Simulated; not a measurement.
# A vacancy of Si at several sites of glassy 58SiO2-11Na2O-13BaO-18CaO (mol %) (102 atoms)

Aim: make a vacancy of Si at several sites of glassy 58SiO2-11Na2O-13BaO-18CaO (mol %) (102 atoms), relax each, and compare their energies.

Program: an electronic-structure code. Level of theory: Kohn-Sham DFT, LDA, PAW (set soft_2), plane waves. Results are calculated unless marked as measured.

## Step 1: Starting point

The cell holds 102 atoms: 22 Si, 8 Na, 5 Ba, 7 Ca and 60 O. Cell: a = 11.396 Å, b = 11.396 Å, c = 11.396 Å, α = 90.0°, β = 90.0°, γ = 90.0°. 102 atoms (22 Si, 8 Na, 5 Ba, 7 Ca, 60 O) placed at random at 3.02 g/cm³, melted at 4000 K for 10 ps at fixed volume with the Morse and Coulomb pair potential with partial charges (Pedone, Malavasi, Menziani, Cormack and Segre, J. Phys. Chem. B 110, 11780 (2006)). Quenched from 4000 K to 300 K at 50 K/ps and fixed volume, held 10 ps at zero pressure.

What the set-up can't give: The quench rate of 50 K/ps far exceeds what a furnace or splat quench reaches, so expect more defects and frozen-in strain than in a real sample. The starting topology of bonds comes from the classical model, and needn't be the one that DFT or experiment would give. Sampling is at Γ alone, for a cell whose shortest periodic width is 11 Å. No spin–orbit coupling is included, so levels derived from the heavy atoms are approximate.

## Step 2: Single point at the start

A single point comes first, to see the forces before anything moves.

Input file input.yaml:

```yaml
crystal:
  lattice:
    - [11.39575, 0.0, 0.0]
    - [0.0, 11.39575, 0.0]
    - [0.0, 0.0, 11.39575]
  atoms:
    - { symbol: Si, position: [0.45292, 0.57218, 0.96812] }
    - { symbol: Si, position: [0.64082, 0.91683, 0.33929] }
    - { symbol: Si, position: [0.78261, 0.10787, 0.48856] }
    - { symbol: Si, position: [0.21488, 0.61838, 0.64231] }
    - { symbol: Si, position: [0.79737, 0.04642, 0.8984] }
    - { symbol: Si, position: [0.62128, 0.2247, 0.16479] }
    - { symbol: Si, position: [0.26546, 0.48464, 0.40424] }
    - { symbol: Si, position: [0.92807, 0.83081, 0.78122] }
    - { symbol: Si, position: [0.59131, 0.49054, 0.17878] }
    - { symbol: Si, position: [0.39364, 0.8187, 0.07449] }
    - { symbol: Si, position: [0.87312, 0.73098, 0.01815] }
    - { symbol: Si, position: [0.64562, 0.1926, 0.71695] }
    - { symbol: Si, position: [0.95892, 0.67879, 0.55057] }
    - { symbol: Si, position: [0.65889, 0.89145, 0.07274] }
    - { symbol: Si, position: [0.19792, 0.53595, 0.90879] }
    - { symbol: Si, position: [0.38481, 0.11417, 0.78123] }
    - { symbol: Si, position: [0.36406, 0.71765, 0.33287] }
    - { symbol: Si, position: [0.16818, 0.08264, 0.31831] }
    - { symbol: Si, position: [0.57626, 0.73641, 0.50294] }
    - { symbol: Si, position: [0.85853, 0.48222, 0.13197] }
    - { symbol: Si, position: [0.03567, 0.31529, 0.97961] }
    - { symbol: Si, position: [0.44739, 0.08343, 0.32227] }
    - { symbol: Na, position: [0.02176, 0.90037, 0.44757] }
    - { symbol: Na, position: [0.49594, 0.7838, 0.79697] }
    - { symbol: Na, position: [0.9906, 0.41084, 0.68342] }
    - { symbol: Na, position: [0.24168, 0.32754, 0.75937] }
    - { symbol: Na, position: [0.88076, 0.99823, 0.18024] }
    - { symbol: Na, position: [0.73549, 0.89478, 0.62428] }
    - { symbol: Na, position: [0.45394, 0.08931, 0.00442] }
    - { symbol: Na, position: [0.66307, 0.5525, 0.71329] }
    - { symbol: Ba, position: [0.04666, 0.11592, 0.68727] }
    - { symbol: Ba, position: [0.34284, 0.92198, 0.56562] }
    - { symbol: Ba, position: [0.30462, 0.29109, 0.13159] }
    - { symbol: Ba, position: [0.55283, 0.38866, 0.48617] }
    - { symbol: Ba, position: [0.09769, 0.70732, 0.21329] }
    - { symbol: Ca, position: [0.08359, 0.9958, 0.03247] }
    - { symbol: Ca, position: [0.26752, 0.22502, 0.50377] }
    - { symbol: Ca, position: [0.67061, 0.37647, 0.91205] }
    - { symbol: Ca, position: [0.00364, 0.37294, 0.41804] }
    - { symbol: Ca, position: [0.94329, 0.20878, 0.22003] }
    - { symbol: Ca, position: [0.77436, 0.59717, 0.39823] }
    - { symbol: Ca, position: [0.23984, 0.82522, 0.866] }
    - { symbol: O, position: [0.56143, 0.82288, 0.60945] }
    - { symbol: O, position: [0.87601, 0.47642, 0.26862] }
    - { symbol: O, position: [0.93309, 0.73503, 0.43007] }
    - { symbol: O, position: [0.7206, 0.4767, 0.09472] }
    - { symbol: O, position: [0.87591, 0.01357, 0.54015] }
    - { symbol: O, position: [0.18074, 0.03916, 0.45259] }
    - { symbol: O, position: [0.05148, 0.8913, 0.79002] }
    - { symbol: O, position: [0.25113, 0.78205, 0.36498] }
    - { symbol: O, position: [0.33858, 0.57968, 0.32181] }
    - { symbol: O, position: [0.90625, 0.76364, 0.65521] }
    - { symbol: O, position: [0.64373, 0.33444, 0.71998] }
    - { symbol: O, position: [0.09888, 0.67341, 0.58193] }
    - { symbol: O, position: [0.74607, 0.2, 0.18089] }
    - { symbol: O, position: [0.13981, 0.49408, 0.34539] }
    - { symbol: O, position: [0.12889, 0.42167, 0.96421] }
    - { symbol: O, position: [0.66679, 0.80576, 0.41283] }
    - { symbol: O, position: [0.99631, 0.29498, 0.84971] }
    - { symbol: O, position: [0.621, 0.58454, 0.26637] }
    - { symbol: O, position: [0.40586, 0.7024, 0.98171] }
    - { symbol: O, position: [0.40232, 0.76873, 0.20782] }
    - { symbol: O, position: [0.89534, 0.73788, 0.88119] }
    - { symbol: O, position: [0.34287, 0.19867, 0.88465] }
    - { symbol: O, position: [0.90629, 0.08362, 0.96681] }
    - { symbol: O, position: [0.58632, 0.35787, 0.23432] }
    - { symbol: O, position: [0.45242, 0.73204, 0.43838] }
    - { symbol: O, position: [0.94439, 0.84139, 0.06547] }
    - { symbol: O, position: [0.69934, 0.15, 0.59157] }
    - { symbol: O, position: [0.89669, 0.61362, 0.09622] }
    - { symbol: O, position: [0.70208, 0.99362, 0.99078] }
    - { symbol: O, position: [0.91303, 0.54674, 0.54025] }
    - { symbol: O, position: [0.07383, 0.00834, 0.24626] }
    - { symbol: O, position: [0.48722, 0.51577, 0.09221] }
    - { symbol: O, position: [0.83024, 0.93458, 0.81011] }
    - { symbol: O, position: [0.51844, 0.8794, 0.05538] }
    - { symbol: O, position: [0.33725, 0.50237, 0.91082] }
    - { symbol: O, position: [0.62273, 0.61594, 0.53299] }
    [... 18 atom lines left out ...]
    - { symbol: O, position: [0.08921, 0.21491, 0.05117] }
    - { symbol: O, position: [0.17099, 0.64394, 0.98233] }
    - { symbol: O, position: [0.11337, 0.32821, 0.57526] }
    - { symbol: O, position: [0.28055, 0.89034, 0.04751] }
    - { symbol: O, position: [0.68012, 0.90767, 0.20549] }
    - { symbol: O, position: [0.72876, 0.77393, 0.03619] }
kpoints:
  mp_grid: { grid: [1, 1, 1] }
hamiltonian:
  xc: lda
scf:
  occupations: { method: fixed }
output:
  forces: true
```

Run with:

```console
dft run input.yaml --threads 4 --pin off --max-ram 8192MiB --backend cpu --events-out ev --progress --plain --runs-dir out
```

Numbers of over 12 decimals in the logs are rounded to 6 here.

Output:

```text
Engine: dft, x86_64-unknown-linux-gnu
Pseudopotentials: kind: paw
Pseudopotential: Si, paw, valence charge 4, recommended cutoff 420 eV (normal), Si.paw
Pseudopotential: Na, paw, valence charge 9, recommended cutoff 420 eV (normal), Na.paw
Pseudopotential: Ba, paw, valence charge 10, recommended cutoff 420 eV (normal), Ba.paw
Pseudopotential: Ca, paw, valence charge 10, recommended cutoff 420 eV (normal), Ca.paw
Pseudopotential: O, paw, valence charge 6, recommended cutoff 420 eV (normal), O.paw
[... 3 lines on functional and potentials left out ...]
Crystal: 102 atoms, lattice volume = 1479.888 Å³
Basis set: ecut = 420 eV, 28887 PW (Γ)
Bands: 422, of which v1, the nominal top of the filled ones, is band 320 counted from 1 (319 counted from 0)
Symmetry: 1 space group operations
Space group: P1 (ITA 1), of the structure as read, at distance tolerance 1.1e-4 Å
k-points: 1
[... 16 lines on functional and potentials left out ...]
Initial density: superposition of atomic densities (neutral atoms: chi_scale 0, normalization atom), corrected by the library's trained network
Initial wavefunctions: pseudopotential atomic-orbital guess
Functional: x = slater, c = lda
SCF iter   1: F=—  HF=-99868.614534 eV  |F-HF|=—  |Δ(HF+E_count)|=         —  Δρ=1.34e-2  dr2=2.45e0  ethr=1.77e-3  ⟨swp⟩=6.0  Hψ=1430  notcnv=0  defer=99
preconditioner: auto → Resta (q_TF=auto, 2.373 Å⁻¹)  ε∞=3.1  [insulator: Δε(μ)=2.539 eV  Ē_g=16.312 eV  n_scr=340 (ndim 8)  ℏωp=23.6 eV  f_vac=0.120  ε∞_Penn≈3.1]
SCF iter   2: F=—  HF=-99867.961611 eV  |F-HF|=—  |Δ(HF+E_count)|=   6.53e-1  Δρ=4.31e-3  dr2=1.25e-1  ethr=3.83e-4  ⟨swp⟩=2.0  Hψ=654  notcnv=0  defer=99
SCF iter   3: F=—  HF=-99867.928308 eV  |F-HF|=—  |Δ(HF+E_count)|=   3.33e-2  Δρ=1.73e-3  dr2=3.40e-2  ethr=1.95e-5  ⟨swp⟩=3.0  Hψ=550  notcnv=0  defer=97
automatic band count: iteration 3 solves 419 bands in place of 422: the levels show a gap, and the empty bands left out lie too high to hold charge; the band table lists the bands solved (type scf.n_extra_bands for more)
SCF iter   4: F=—  HF=-99867.922696 eV  |F-HF|=—  |Δ(HF+E_count)|=   5.61e-3  Δρ=1.08e-3  dr2=1.57e-2  ethr=5.31e-6  ⟨swp⟩=3.0  Hψ=524  notcnv=0  defer=97
SCF iter   5: F=—  HF=-99867.919059 eV  |F-HF|=—  |Δ(HF+E_count)|=   3.64e-3  Δρ=2.32e-4  dr2=9.20e-4  ethr=2.45e-6  ⟨swp⟩=3.0  Hψ=524  notcnv=0  defer=97
SCF iter   6: F=—  HF=-99867.919031 eV  |F-HF|=—  |Δ(HF+E_count)|=   2.80e-5  Δρ=1.10e-4  dr2=2.03e-4  ethr=1.44e-7  ⟨swp⟩=2.0  Hψ=623  notcnv=0  defer=96
SCF iter   7: F=—  HF=-99867.919060 eV  |F-HF|=—  |Δ(HF+E_count)|=   2.95e-5  Δρ=3.55e-5  dr2=2.24e-5  ethr=3.16e-8  ⟨swp⟩=3.0  Hψ=522  notcnv=0  defer=95
SCF iter   8: F=—  HF=-99867.919094 eV  |F-HF|=—  |Δ(HF+E_count)|=   3.37e-5  Δρ=1.61e-5  dr2=3.92e-6  ethr=3.50e-9  ⟨swp⟩=2.0  Hψ=622  notcnv=0  defer=95
SCF iter   9: F=—  HF=-99867.919095 eV  |F-HF|=—  |Δ(HF+E_count)|=   5.90e-7  Δρ=6.27e-6  dr2=7.13e-7  ethr=6.12e-10  ⟨swp⟩=2.0  Hψ=601  notcnv=0  defer=95
SCF iter  10: F=—  HF=-99867.919095 eV  |F-HF|=—  |Δ(HF+E_count)|=   2.95e-7  Δρ=2.50e-6  dr2=1.21e-7  ethr=1.11e-10  ⟨swp⟩=2.0  Hψ=622  notcnv=0  defer=95
SCF iter  11: F=-99867.919095 eV  HF=-99867.919095 eV  |F-HF|=1.60e-8  |Δ(HF+E_count)|=   5.24e-8  Δρ=1.61e-6  dr2=3.72e-8  ethr=1.56e-11  ⟨swp⟩=4.0  Hψ=1243  notcnv=0
SCF 1 converged in 11 iterations: F = -99867.919095 eV  dr2 = 3.72e-8
  greatest PAW one-centre occupation: 0.999 electrons in one spin orbital (limit 2), on the Na atom at site 24 (counted from 0), in its partial waves of l = 0
SCF converged after 11 iterations
Free energy (F): -99867.919095 eV
Harris-Foulkes:  -99867.919095 eV  (|F-HF|=1.60e-8)
Internal energy: -99867.919095 eV  (E = F + TS)
E sigma→0 (E₀):  -99867.919095 eV
Fermi energy:    4.832490 eV
--- Per-component energies (eV) ---
  E_band       = -4342.331031
  E_kinetic    = 15387.142588
  E_local      = -46647.353423  (includes V_loc(G=0)·N_el)
  E_nonlocal   = 5275.860835
  E_hartree    = 16961.184883
  E_xc         = -7698.618661
  E_vxc        = -8972.063127  (∫ρ·V_xc dr)
  E_paw        = -52535.683545  (= ΣΔE_a)
  E_vpaw       = -3308.445957  (= ΣTr[D̂ρ^β])
  E_aug_tail   = 0.155162  (compensation charges beyond the density's cutoff)
  E_ewald      = -30622.799358
  E_core_change = 12.192424  (= ΣΔE_core)
  E_smearing   = -0.000000  (= −TS)
  E_closure    = -0.000000  (closes the sum)
  Σ components = -99867.919095   (vs F -99867.919095, Δ=0.00e0)
--- Forces (eV/Å), atoms counted from 1 ---
  atom   1  Si    -0.45246292    -1.69331187    -1.95118818
  atom   2  Si     0.01263773     3.48954354     0.16934429
  atom   3  Si     3.50510683    -0.78461792    -1.43173989
  atom   4  Si    -0.88679271     0.42660386     1.09255976
  atom   5  Si    -1.17119702    -0.84931571    -1.27419256
  atom   6  Si    -3.84171083     3.33075552     1.11077308
  atom   7  Si    -0.69848289     2.45312108    -0.18306873
  atom   8  Si    -0.49500970     0.35885041    -0.06965447
  atom   9  Si     3.28582205    -2.46270740    -0.88191635
  atom  10  Si     1.06786305    -2.75371574     1.98783500
  atom  11  Si    -2.34627978     2.46231524     1.23661007
  atom  12  Si     1.63121338     1.29008697    -1.20500737
  atom  13  Si     1.92047456    -1.41548235     1.09832360
  atom  14  Si    -0.41544367    -2.54108786    -2.29264851
[...]
atom 101  O      1.38625208     0.66964858     2.02070775
  atom 102  O      1.10538447    -1.18974408    -0.41119753
  max |Σ_I F_I| component: 1.25e-4 eV/Å
```

The job ended after 28 s (4 threads of Intel Xeon Platinum 8175M at 2.50GHz (Skylake/Cascade Lake), shared host; peak memory 1.8 GiB).

The r.m.s. force at the start is 1.3 eV/Å.

## Step 3: Relaxation

With the cell held, the atoms are moved downhill towards a nearby minimum.

Input file input.yaml:

```yaml
crystal:
  lattice:
    - [11.39575, 0.0, 0.0]
    - [0.0, 11.39575, 0.0]
    - [0.0, 0.0, 11.39575]
  atoms:
    [... the 102 atom lines of step 2 ...]
kpoints:
  mp_grid: { grid: [1, 1, 1] }
hamiltonian:
  xc: lda
scf:
  occupations: { method: fixed }
output:
  forces: true
relax:
  f_tol: 0.05
  max_steps: 120
```

Output:

```text
[...]
Crystal: 102 atoms, lattice volume = 1479.888 Å³
Basis set: ecut = 420 eV, 28887 PW (Γ)
Bands: 422, of which v1, the nominal top of the filled ones, is band 320 counted from 1 (319 counted from 0)
Symmetry: 1 space group operations
[...]
k-points: 1
[...]
SCF iter   1: F=—  HF=-99868.614535 eV  |F-HF|=—  |Δ(HF+E_count)|=         —  Δρ=1.34e-2  dr2=2.45e0  ethr=1.77e-3  ⟨swp⟩=6.0  Hψ=1430  notcnv=0  defer=99
[...]
SCF iter   7: F=-99867.919091 eV  HF=-99867.919085 eV  |F-HF|=5.95e-6  |Δ(HF+E_count)|=   1.93e-5  Δρ=3.57e-5  dr2=2.25e-5  ethr=9.77e-9  ⟨swp⟩=3.0  Hψ=1267  notcnv=0
SCF 1 converged in 7 iterations: F = -99867.919091 eV  dr2 = 2.25e-5
[...]
relax step   1: F+E_penalty+E_count = -99867.91909075 eV  Δ(F+E_penalty+E_count) = +0.000e0 eV  max|allowed force component| = 6.826e0 eV/Å  Δτ_max = 0.0000 Å  (7 SCF iters, dr2 threshold 6.25e-5 eV, accepted)
[... from here on, the SCF cycles and remarks between the steps are left out ...]
relax step   2: F+E_penalty+E_count = -99873.11426534 eV  Δ(F+E_penalty+E_count) = -5.195e0 eV  max|allowed force component| = 3.171e0 eV/Å  Δτ_max = 0.1949 Å  (7 SCF iters, dr2 threshold 1.00e-4 eV, accepted)
relax step   3: F+E_penalty+E_count = -99876.13650673 eV  Δ(F+E_penalty+E_count) = -3.022e0 eV  max|allowed force component| = 1.232e0 eV/Å  Δτ_max = 0.1967 Å  (7 SCF iters, dr2 threshold 1.00e-4 eV, accepted)
relax step   4: F+E_penalty+E_count = -99876.76856890 eV  Δ(F+E_penalty+E_count) = -6.321e-1 eV  max|allowed force component| = 7.851e-1 eV/Å  Δτ_max = 0.2000 Å  (7 SCF iters, dr2 threshold 1.00e-4 eV, accepted)
relax step   5: F+E_penalty+E_count = -99877.27847978 eV  Δ(F+E_penalty+E_count) = -5.099e-1 eV  max|allowed force component| = 4.802e-1 eV/Å  Δτ_max = 0.1938 Å  (7 SCF iters, dr2 threshold 9.30e-5 eV, accepted)
relax step   6: F+E_penalty+E_count = -99877.48192890 eV  Δ(F+E_penalty+E_count) = -2.034e-1 eV  max|allowed force component| = 6.160e-1 eV/Å  Δτ_max = 0.2000 Å  (7 SCF iters, dr2 threshold 8.63e-5 eV, accepted)
relax step   7: F+E_penalty+E_count = -99877.58673629 eV  Δ(F+E_penalty+E_count) = -1.048e-1 eV  max|allowed force component| = 3.074e-1 eV/Å  Δτ_max = 0.1170 Å  (6 SCF iters, dr2 threshold 1.00e-4 eV, accepted)
relax step   8: F+E_penalty+E_count = -99877.64653017 eV  Δ(F+E_penalty+E_count) = -5.979e-2 eV  max|allowed force component| = 2.298e-1 eV/Å  Δτ_max = 0.2000 Å  (7 SCF iters, dr2 threshold 2.35e-5 eV, accepted)
relax step   9: F+E_penalty+E_count = -99877.68636684 eV  Δ(F+E_penalty+E_count) = -3.984e-2 eV  max|allowed force component| = 1.369e-1 eV/Å  Δτ_max = 0.0516 Å  (7 SCF iters, dr2 threshold 1.32e-5 eV, accepted)
relax step  10: F+E_penalty+E_count = -99877.68795653 eV  Δ(F+E_penalty+E_count) = -1.590e-3 eV  max|allowed force component| = 1.424e-1 eV/Å  Δτ_max = 0.2000 Å  (8 SCF iters, dr2 threshold 6.64e-6 eV, accepted)
relax step  11: F+E_penalty+E_count = -99877.71893583 eV  Δ(F+E_penalty+E_count) = -3.098e-2 eV  max|allowed force component| = 6.800e-2 eV/Å  Δτ_max = 0.1126 Å  (7 SCF iters, dr2 threshold 7.19e-6 eV, accepted)
relax step  12: F+E_penalty+E_count = -99877.71564079 eV  Δ(F+E_penalty+E_count) = +3.295e-3 eV  max|allowed force component| = 1.042e-1 eV/Å  Δτ_max = 0.0826 Å  (9 SCF iters, rejected (line search))
relax step  13: F+E_penalty+E_count = -99877.72559965 eV  Δ(F+E_penalty+E_count) = -6.664e-3 eV  max|allowed force component| = 6.177e-2 eV/Å  Δτ_max = 0.0401 Å  (9 SCF iters, accepted)
relax step  14: F+E_penalty+E_count = -99877.73000785 eV  Δ(F+E_penalty+E_count) = -4.408e-3 eV  max|allowed force component| = 9.719e-2 eV/Å  Δτ_max = 0.1000 Å  (9 SCF iters, accepted)
relax step  15: F+E_penalty+E_count = -99877.73345470 eV  Δ(F+E_penalty+E_count) = -3.447e-3 eV  max|allowed force component| = 4.321e-2 eV/Å  Δτ_max = 0.0192 Å  (5 SCF iters, dr2 threshold 7.80e-6 eV, accepted)
relax step  16: F+E_penalty+E_count = -99877.73345550 eV  Δ(F+E_penalty+E_count) = -7.994e-7 eV  max|allowed force component| = 4.313e-2 eV/Å  Δτ_max = 0.0000 Å  (4 SCF iters, accepted)
SCF converged after 4 iterations
Free energy (F): -99877.733455 eV
[...]
Internal energy: -99877.733455 eV  (E = F + TS)
E sigma→0 (E₀):  -99877.733455 eV
Fermi energy:    4.527426 eV
[...]
Σ components = -99877.733455   (vs F -99877.733455, Δ=0.00e0)
--- Forces (eV/Å), atoms counted from 1 ---
  atom   1  Si    -0.00569720     0.00113030    -0.01239966
  atom   2  Si     0.01188655    -0.00491041     0.00025801
  atom   3  Si     0.02139817     0.02169526     0.00863660
  atom   4  Si     0.00009851     0.04271044     0.00521689
[...]
atom 102  O      0.00172105     0.01079886     0.00372816
  max |Σ_I F_I| component: 2.37e-4 eV/Å
--- Relaxed structure (16 steps of the walk, 15 accepted, 0 SCFs on fresh bases) ---
  F+E_penalty+E_count = -99877.73345550 eV   max|allowed force component| = 4.313e-2 eV/Å
  atoms:
    - { symbol: Si, position: [0.470191, 0.564479, 0.973254] }
    - { symbol: Si, position: [0.632225, 0.935106, 0.336914] }
    - { symbol: Si, position: [0.787776, 0.123592, 0.481131] }
    - { symbol: Si, position: [0.231330, 0.618480, 0.662467] }
[...]
- { symbol: O, position: [0.732471, 0.766235, 0.041438] }
```

It took 3.4 min on 4 threads; peak memory 1.8 GiB; 12 min of CPU time.

The relaxation converged after 16 steps, 9.81 eV below its start, with a largest force component of 0.043 eV/Å.

(Continued in part 2 of 2.)

[Logs are printed without paths, hosts, clocks, repeated set-up lines and the standing remarks that a program may print on its own settings, such as how far it seeks lower states.]

[Hosts, paths, dates, database ids (printed as entryN), source tags and the programs' standing remarks are cut or masked in the printed files.]
